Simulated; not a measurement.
# TiB2 (P6/mmm): optical mode 4 E2g against strain, fitted and tested on a withheld row

System: TiB2 (P6/mmm), 2 B and 1 Ti in the cell. From the study “TiB2 (P6/mmm) under biaxial strain in the (0001) plane, that of a and b”.

Method: DFT PBEsol, scalar-relativistic, plane waves, PAW; PAW set soft_1. Settings shared by all rows: cutoff 420 eV. These are harmonic frequencies at zero temperature: anharmonic shifts, linewidths and thermal expansion are left out. The PAW files were made for PBE; the program adapts parts of them to the functional of the run, but their partial waves stay those of PBE, an approximation that was not tested in this session. Only the zone centre was solved, so an instability at another wavevector cannot show here.

Optical modes are counted from below at rest and tracked from member to member by their patterns, and modes that stay within 0.3 cm⁻¹ of each other stand once; labels, where given, are those at rest; the edges not held and the atoms are relaxed in each cell; all runs use 15×15×16 k points and Methfessel-Paxton smearing of 0.2 eV.

Computed values, one withheld:

```csv
strain (%),optical mode 4 E2g (cm⁻¹)
-4,1065.2
-3,?
-2,981.1
-1,940.9
0,900.8
1,860.8
2,821.3
3,781.9
4,742.6
```

Q: What optical mode 4 E2g should the row at strain = -3 % hold? Fit a suitable law to the other rows.

**Law.** A mode that keeps its pattern shifts smoothly with strain, linearly at first; a cubic holds the slope and its change. In symbols, ω = c0 + c1 x + c2 x² + c3 x³, x in %, with optical mode 4 E2g in cm⁻¹.

**Fit.** Least squares on 8 rows gives c0 = 900.585, c1 = -39.901, c2 = 0.20284 and c3 = -0.026582.

```csv
strain (%),computed,fit,computed − fit
-4,1065.2,1065.14,0.06
-2,981.1,981.41,-0.31
-1,940.9,940.72,0.18
0,900.8,900.59,0.21
1,860.8,860.86,-0.06
2,821.3,821.38,-0.08
3,781.9,781.99,-0.09
4,742.6,742.53,0.07
```

At zero strain the mode shifts by -39.9 cm⁻¹, or -4.43 %, for each percent of strain.

**Prediction.** At strain = -3 % the law predicts 1022.83 cm⁻¹. The computed value is 1022.5 cm⁻¹, 0.33 below the prediction (under 0.1 % of it). The row lies between fitted rows, so this is an interpolation. The miss is 2.1 times the rms residual of the fit, 0.16.

Measured cost of this study's runs, whether or not they are used above (PBEsol, TiB2, 3 atoms, cutoff 420 eV), all on 4 threads of Intel Xeon at 2.50GHz (Skylake/Cascade Lake), shared host:

| run | k-mesh | runs | wall time |
| --- | --- | --- | --- |
| cell relaxation | 15×15×14 | 1 | 24 s |
| cell relaxation | 15×15×16 | 9 | 14 to 23 s each |
| DFPT phonons | 15×15×16 | 9 | 51 to 75 s each |

[Logs are printed without paths, hosts, clocks, repeated set-up lines and the standing remarks that a program may print on its own settings, such as how far it seeks lower states.]

[Hosts, paths, dates, database ids (printed as entryN), source tags and the programs' standing remarks are cut or masked in the printed files.]
